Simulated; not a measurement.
**BaZrS3 (Pnma): a many-body input that goes wrong, and its mend**

Aim: the G0W0 gap of BaZrS3 (Pnma). The first input has a fault.

Program: an electronic-structure code. Level of theory: G0W0 on PBE, plane waves, PAW. Results are calculated unless marked as measured.

## Step 1: Starting point

Symmetry: Pnma, No. 62, orthorhombic system. Conventional cell: a = 7.046 Å, b = 9.975 Å, c = 7.062 Å, α = 90.00°, β = 90.00°, γ = 90.00°. Nearest to Ba lie 10 S at 3.14 to 3.96 Å. Nearest to Zr lie 6 S at 2.54 to 2.55 Å. Nearest to S lie 2 Zr at 2.54 Å and 4 Ba at 3.14 to 3.96 Å. Nearest to S lie 2 Zr at 2.54 to 2.55 Å and 3 Ba at 3.15 to 3.44 Å. Farther neighbours and most contacts between anions are not listed.

Geometry: measured lattice cell, ions relaxed with PBE; the structure entry is the Materials Project's. The runs that relaxed it are not among those shown. Spin-orbit coupling is left out unless a step names it. The default PAW set here is soft_2. Its files were made with PBE.

## Step 2: First try

Input file input.yaml:

```yaml
crystal:
  lattice:
    - [7.0463, 0.0, 0.0]
    - [0.0, 9.9753, 0.0]
    - [0.0, 0.0, 7.0625]
  atoms:
    - { symbol: Ba, position: [0.0463411111, 0.25, 0.0081900975] }
    - { symbol: Ba, position: [0.4536588889, 0.75, 0.5081900975] }
    - { symbol: Ba, position: [0.5463411111, 0.25, 0.4918099025] }
    - { symbol: Ba, position: [0.9536588889, 0.75, 0.9918099025] }
    - { symbol: Zr, position: [0.0, 0.0, 0.5] }
    - { symbol: Zr, position: [0.5, 0.0, 0.0] }
    - { symbol: Zr, position: [0.5, 0.5, 0.0] }
    - { symbol: Zr, position: [0.0, 0.5, 0.5] }
    - { symbol: S, position: [0.9943131868, 0.25, 0.5668202799] }
    - { symbol: S, position: [0.5056868132, 0.75, 0.0668202799] }
    - { symbol: S, position: [0.4943131868, 0.25, 0.9331797201] }
    - { symbol: S, position: [0.0056868132, 0.75, 0.4331797201] }
    - { symbol: S, position: [0.2103260493, 0.9653440677, 0.7886856955] }
    - { symbol: S, position: [0.2896739507, 0.0346559323, 0.2886856955] }
    - { symbol: S, position: [0.7103260493, 0.5346559323, 0.7113143045] }
    - { symbol: S, position: [0.7896739507, 0.4653440677, 0.2113143045] }
    - { symbol: S, position: [0.7896739507, 0.0346559323, 0.2113143045] }
    - { symbol: S, position: [0.7103260493, 0.9653440677, 0.7113143045] }
    - { symbol: S, position: [0.2896739507, 0.4653440677, 0.2886856955] }
    - { symbol: S, position: [0.2103260493, 0.5346559323, 0.7886856955] }
kpoints:
  mp_grid: { grid: [2, 2, 2] }
hamiltonian:
  xc: pbe
scf:
  occupations: { method: fixed }
gw:
  n_empty_bands: 806
  ecut_chi: 10
  qp_bands: [v4, c4]
  qp_kpoints: band_edges
  screening: { model: contour_deformation }
```

Run with:

```bash
$ dft run input.yaml --threads 3 --pin off --max-ram 92160MiB --backend cuda --events-out ev --progress --plain --runs-dir out --devices 1 --max-vram 13GiB
```

Numbers of over 12 decimals in the logs are rounded to 6 here.

The program printed:

```text
GPUs: using 1 of 1 available (devices: 1).
Engine: dft, x86_64-unknown-linux-gnu
Pseudopotentials: kind: paw
Pseudopotential: Ba, paw, valence charge 10, recommended cutoff 420 eV (normal), Ba.paw
Pseudopotential: Zr, paw, valence charge 12, recommended cutoff 420 eV (normal), Zr.paw
Pseudopotential: S, paw, valence charge 6, recommended cutoff 420 eV (normal), S.paw
Functional definition: PBE
  parameter kappa = 0.804
  parameter beta = 0.066725
  exchange = pbe_x(kappa = kappa, mu = beta*pi^2/3)
  correlation = pbe_c(beta = beta)
device memory: the entry about to start is reckoned to put 5.3 GiB on a device that reports 30.7 GiB free (of which the cap on the GPU budget leaves the run 13.0 GiB)
GPU FFT provider: cuFFT
GPU libraries: cuBLAS 13.8.2, cuFFT 12.4.0, cuSOLVER 12.3.4
Crystal: 20 atoms, lattice volume = 496.416 Å³
Basis set: ecut = 420 eV, 9753 PW (Γ)
Bands: 100, of which v1, the nominal top of the filled ones, is band 80 counted from 1 (79 counted from 0)
Symmetry: 8 space group operations
Space group: Pnma (ITA 62), of the structure as read, at distance tolerance 7.9e-5 Å
k-points: 8
Non-local potential: Ba, projectors of the file, l = 0: 3, l = 1: 2, l = 2: 2, l = 3: 2
Non-local potential: Zr, projectors of the file, l = 0: 3, l = 1: 2, l = 2: 2, l = 3: 2
Non-local potential: S, projectors of the file, l = 0: 2, l = 1: 2, l = 2: 2
PAW form: soft (Blöchl's): semilocal exchange-correlation on the pseudo side does not see the compensation charge
PAW one-centre angular grid: Ba, 194 points (default); XC on 64 Gauss nodes
PAW one-centre angular grid: Zr, 590 points (default); XC on 64 Gauss nodes
PAW one-centre angular grid: S, 110 points (default); XC on 64 Gauss nodes
Initial density: superposition of atomic densities (neutral atoms: chi_scale 0, normalization atom), corrected by the library's trained network
Initial wavefunctions: pseudopotential atomic-orbital guess
GPU buffer pool allocated for 165888 grid points (all kernels)
GPU transforms: local potential and band sums: pruned to the plane-wave sphere, on 48×72×48
Functional: x = pbe(κ = 0.804, μ = 0.219515), c = pbe(β = 0.066725)
SCF iter   1: F=—  HF=-51395.106480 eV  |F-HF|=—  |Δ(HF+E_count)|=         —  Δρ=1.26e-3  dr2=4.12e-3  ethr=1.77e-3  ⟨swp⟩=4.9  Hψ=2933  notcnv=0  defer=124
preconditioner: auto → Resta (q_TF=auto, 2.259 Å⁻¹)  ε∞=5.1  [insulator: Δε(μ)=0.973 eV  Ē_g=9.052 eV  n_scr=98 (ndim 8)  ℏωp=18.3 eV  f_vac=0.000  ε∞_Penn≈5.1]
SCF iter   2: F=—  HF=-51395.108451 eV  |F-HF|=—  |Δ(HF+E_count)|=   1.97e-3  Δρ=6.96e-4  dr2=1.26e-3  ethr=2.57e-6  ⟨swp⟩=2.8  Hψ=1607  notcnv=0  defer=140
SCF iter   3: F=—  HF=-51395.109866 eV  |F-HF|=—  |Δ(HF+E_count)|=   1.41e-3  Δρ=1.64e-4  dr2=1.12e-4  ethr=7.88e-7  ⟨swp⟩=2.0  Hψ=1191  notcnv=0  defer=140
SCF iter   4: F=—  HF=-51395.109938 eV  |F-HF|=—  |Δ(HF+E_count)|=   7.25e-5  Δρ=4.46e-5  dr2=1.24e-5  ethr=7.00e-8  ⟨swp⟩=2.0  Hψ=1318  notcnv=0  defer=112
SCF iter   5: F=—  HF=-51395.109944 eV  |F-HF|=—  |Δ(HF+E_count)|=   5.42e-6  Δρ=1.86e-5  dr2=2.30e-6  ethr=7.73e-9  ⟨swp⟩=2.4  Hψ=1331  notcnv=0  defer=103
SCF iter   6: F=-51395.109945 eV  HF=-51395.109944 eV  |F-HF|=8.18e-8  |Δ(HF+E_count)|=   9.28e-7  Δρ=3.82e-6  dr2=8.96e-8  ethr=6.25e-11  ⟨swp⟩=13.6  Hψ=4303  notcnv=0
SCF 1 converged in 6 iterations: F = -51395.109945 eV  dr2 = 8.96e-8
[...]
device memory: the entry about to start is reckoned to put 6.2 GiB (of the 6.4 GiB reckoned in all, the device holds 0.2 GiB already) on a device that reports 30.6 GiB free (of which the cap on the GPU budget leaves the run 12.8 GiB)
NSCF: frozen V_eff on 8 k-points
[...]
device memory: the entry about to start is reckoned to put 9.7 GiB on a device that reports 30.7 GiB free (of which the cap on the GPU budget leaves the run 13.0 GiB)
NSCF: frozen V_eff on 8 k-points
G₀W₀ screening: q 1/8
[... further progress lines ...]
SCF converged after 6 iterations
Free energy (F): -51395.109945 eV
Harris-Foulkes:  -51395.109944 eV  (|F-HF|=8.18e-8)
Internal energy: -51395.109945 eV  (E = F + TS)
E sigma→0 (E₀):  -51395.109945 eV
Fermi energy:    7.486510 eV
--- Per-component energies (eV) ---
  E_band       = -743.314383
  E_kinetic    = 3299.262670
  E_local      = -6048.575517  (includes V_loc(G=0)·N_el)
  E_nonlocal   = 876.875334
  E_hartree    = 2010.341441
  E_xc         = -2497.666342
  E_vxc        = -2372.594522  (∫ρ·V_xc dr)
  E_paw        = -39919.447640  (= ΣΔE_a)
  E_vpaw       = -518.969846  (= ΣTr[D̂ρ^β])
  E_aug_tail   = 0.000109  (compensation charges beyond the density's cutoff)
  E_ewald      = -9115.899999
  E_smearing   = -0.000000  (= −TS)
  E_closure    = -0.000000  (closes the sum)
  Σ components = -51395.109945   (vs F -51395.109945, Δ=0.00e0)
--- Band table (eV; the first three rows and the last of 8) ---
  k-point 0: bands = [... 76 lower, 7.2541, 7.3457, 7.4207, 7.4865, 8.4560, 8.5120, 8.5916, 8.7096, ... 16 higher]
  k-point 1: bands = [... 76 lower, 6.9666, 6.9666, 7.1816, 7.1816, 9.5204, 9.5204, 9.5933, 9.5933, ... 16 higher]
  k-point 2: bands = [... 76 lower, 7.2250, 7.2250, 7.2459, 7.2459, 8.6122, 8.6122, 9.4730, 9.4730, ... 16 higher]
  k-point 7: bands = [... 76 lower, 7.0675, 7.0675, 7.0675, 7.0675, 9.5878, 9.5878, 9.5878, 9.5878, ... 16 higher]
--- G₀W₀: contour deformation, 7 samples at zero and on the imaginary axis and 1 off it, 8 q-points, 806 empty bands' worth ---
  eigenvalues of the whole cell's RPA ε∞ on this k-mesh (on a slab, of 1 + 4πα/V) = 12.8576, 14.1080, 16.4238; static W/v taken at q = 0 is 0.067528
  bands read: the sum over 886 bands ends inside a degenerate multiplet in 2 slots, whose members it reads at an even weight; the widest, k=6: bands 885 to 888 (counted from 1) at 2/4 each
  gw.qp_kpoints: band_edges: 8 of 8 stored k-points solved, in 1 pass; an edge of the gap read off the rows below is read off those points alone
    ik  band        ε_KS         Σx   Σc(E_QP)       V_xc       Z   E_QP_lin       E_QP  E_QP is
     0    77      7.2541   -17.6826     2.7685   -14.9828  0.7695     7.3227     7.3229  root
     0    78      7.3457   -18.2162     2.6479   -15.6531  0.7780     7.4303     7.4306  root
     0    79      7.4207   -18.1634     2.5568   -15.7090  0.7810     7.5229     7.5233  root
     0    80      7.4865   -18.2969     2.6432   -15.7494  0.7788     7.5820     7.5823  root
     0    81      8.4560    -9.5662    -3.5567   -14.3628  0.7774     9.7467     9.6960  root
     0    82      8.5120   -10.0383    -3.4310   -14.6793  0.7753     9.7716     9.7219  root
     0    83      8.5916    -9.6035    -3.7276   -14.5620  0.7723     9.8782     9.8224  root
     0    84      8.7096    -9.8435    -3.7708   -14.9078  0.7712    10.0634    10.0032  root
     1    77      6.9666   -17.5479     2.8251   -14.7611  0.7661     7.0048     7.0048  root
     1    78      6.9666   -17.5479     2.8251   -14.7611  0.7661     7.0048     7.0048  root
     1    79      7.1816   -17.6089     2.7413   -14.9319  0.7703     7.2459     7.2461  root
     1    80      7.1816   -17.6089     2.7413   -14.9319  0.7703     7.2459     7.2461  root
     1    81      9.5204   -10.4567    -3.7789   -15.4750  0.7656    10.8230    10.7600  root
     1    82      9.5204   -10.4567    -3.7789   -15.4750  0.7656    10.8230    10.7600  root
[...]
7    80      7.0675   -17.4516     2.7496   -14.7556  0.7690     7.1210     7.1211  root
     7    81      9.5878   -10.6114    -3.8072   -15.6796  0.7656    10.9163    10.8488  root
     7    82      9.5878   -10.6114    -3.8072   -15.6796  0.7656    10.9163    10.8488  root
     7    83      9.5878   -10.6114    -3.8072   -15.6796  0.7656    10.9163    10.8488  root
     7    84      9.5878   -10.6114    -3.8072   -15.6796  0.7656    10.9163    10.8488  root
```

The job ended after 68 s (1 × NVIDIA H100 80GB HBM3 (shared by 6 runs) with 3 threads of AMD EPYC 7R13 (Zen 3), shared host; peak memory 2.9 GiB; 2.1 min of CPU time).

The column dr2 measures how far the density is from self-consistency, as an energy; F and HF (Harris–Foulkes) agree once it is small.

Q: What is the fault?

The run ended normally, though the input holds a fault or crude settings.

The fault: screening cutoff of 10 eV. Nearly all local fields and short-range correlation are left out.

It printed a gap of 2.11 eV, which is an artefact of the settings.

## Step 3: A better input

Now the one-shot GW correction: screening in the RPA, then the self-energy of the levels asked for.

input.yaml, as its differences from that of step 2:

```diff
@@ -33,4 +33,4 @@
 gw:
-  n_empty_bands: 806
-  ecut_chi: 10
+  n_empty_bands: 688
+  ecut_chi: 72
   qp_bands: [v4, c4]
```

The program printed:

```text
GPUs: using 1 of 1 available (devices: 1).
[...]
GPU FFT provider: cuFFT
GPU libraries: cuBLAS 13.8.2, cuFFT 12.4.0, cuSOLVER 12.3.4
Crystal: 20 atoms, lattice volume = 496.416 Å³
Basis set: ecut = 420 eV, 9753 PW (Γ)
Bands: 100, of which v1, the nominal top of the filled ones, is band 80 counted from 1 (79 counted from 0)
[... 1 set-up line as in the run before ...]
[...]
k-points: 8
[...]
GPU buffer pool allocated for 165888 grid points (all kernels)
[...]
SCF iter   1: F=—  HF=-51395.106480 eV  |F-HF|=—  |Δ(HF+E_count)|=         —  Δρ=1.26e-3  dr2=4.12e-3  ethr=1.77e-3  ⟨swp⟩=4.9  Hψ=2933  notcnv=0  defer=124
[...]
SCF iter   6: F=-51395.109945 eV  HF=-51395.109944 eV  |F-HF|=8.18e-8  |Δ(HF+E_count)|=   9.28e-7  Δρ=3.82e-6  dr2=8.96e-8  ethr=6.25e-11  ⟨swp⟩=13.6  Hψ=4303  notcnv=0
SCF 1 converged in 6 iterations: F = -51395.109945 eV  dr2 = 8.96e-8
[...]
0    77      7.2541   -17.6826     2.4791   -14.9828  0.7150     7.0316     7.0334  root
     0    78      7.3457   -18.2162     2.3621   -15.6531  0.7265     7.1434     7.1447  root
     0    79      7.4207   -18.1634     2.2681   -15.7090  0.7289     7.2334     7.2345  root
     0    80      7.4865   -18.2969     2.3551   -15.7494  0.7270     7.2929     7.2941  root
     0    81      8.4560    -9.5662    -4.2578   -14.3628  0.7447     9.0047     8.9949  root
     0    82      8.5120   -10.0383    -4.1150   -14.6793  0.7400     9.0473     9.0379  root
     0    83      8.5916    -9.6035    -4.4102   -14.5620  0.7383     9.1511     9.1398  root
     0    84      8.7096    -9.8435    -4.4896   -14.9078  0.7366     9.2970     9.2843  root
[...]
7    81      9.5878   -10.6114    -4.4874   -15.6796  0.7256    10.1847    10.1686  root
     7    82      9.5878   -10.6114    -4.4874   -15.6796  0.7256    10.1847    10.1686  root
     7    83      9.5878   -10.6114    -4.4874   -15.6796  0.7256    10.1847    10.1686  root
     7    84      9.5878   -10.6114    -4.4874   -15.6796  0.7256    10.1847    10.1686  root
[key lines of the parts left out:]
SCF converged after 6 iterations
Free energy (F): -51395.109945 eV
Fermi energy:    7.486510 eV
```

Run time: 38 s. Hardware: 1 × NVIDIA H100 80GB HBM3 (shared by 6 runs) with 3 threads; peak memory 3 GiB; 64 s of CPU time.

Numbers from this step:

```yaml
bands_summed: 768
rpa_eps_infinity_on_this_mesh_eigenvalues: 11.59, 12.69, 14.83
plane_waves_in_the_screening_matrix: 673
q_points_in_the_mesh: 8
g0w0_gap_on_the_mesh: 1.701 eV
k_of_the_valence_top: 0, 0, 0
k_of_the_conduction_bottom: 0, 0, 0
starting_gap_on_the_mesh: 0.9695 eV
z_at_the_valence_top: 0.7270
z_at_the_conduction_bottom: 0.7447
least_direct_g0w0_gap_on_the_computed_points: 1.701 eV
```

The gap on the mesh goes from 0.97 eV to 1.70 eV, a correction of +0.73 eV. Between the two edge states, bare exchange in place of the xc potential would open the gap by 7.34 eV, and correlation takes back 6.61 eV.

## Step 4: Summary of results

| Item | Value |
| --- | --- |
| first try | converged after 68 s |
| better run | G0W0 gap on the mesh 1.70 eV (2×2×2 mesh, 688 empty bands, screening to 72 eV) |

What this shows: The second run differs in: empty bands and screening cutoff (eV). Bands and cutoff are finite, so the gap is not at the basis limit. The miss can reach some tenths of an eV and take either sign; the mesh is an error of its own. The 2×2×2 mesh is coarse for this cell (its supercell is 14 Å along the shortest edge). The RPA ε∞ on it, from the PBE start, is 11.59, 12.69 and 14.83; such meshes misread the long-range screening, most where the gap is narrow. The many-body steps are scalar-relativistic: spin-orbit coupling is not in them.

[Paths, hosts, dates, memory and timing lines, banners, echoed tables and standing remarks are left out of the program output.]

[Logs are printed without paths, hosts, clocks, repeated set-up lines and the standing remarks that a program may print on its own settings, such as how far it seeks lower states.]

[Runs of the session that timed out or met a known fault of the program may be left out.]

[Cells called generated may have been cut or substituted from an entry of the Crystallography Open Database or the Materials Project.]

[Hosts, paths, dates, database ids (printed as entryN), source tags and the programs' standing remarks are cut or masked in the printed files.]
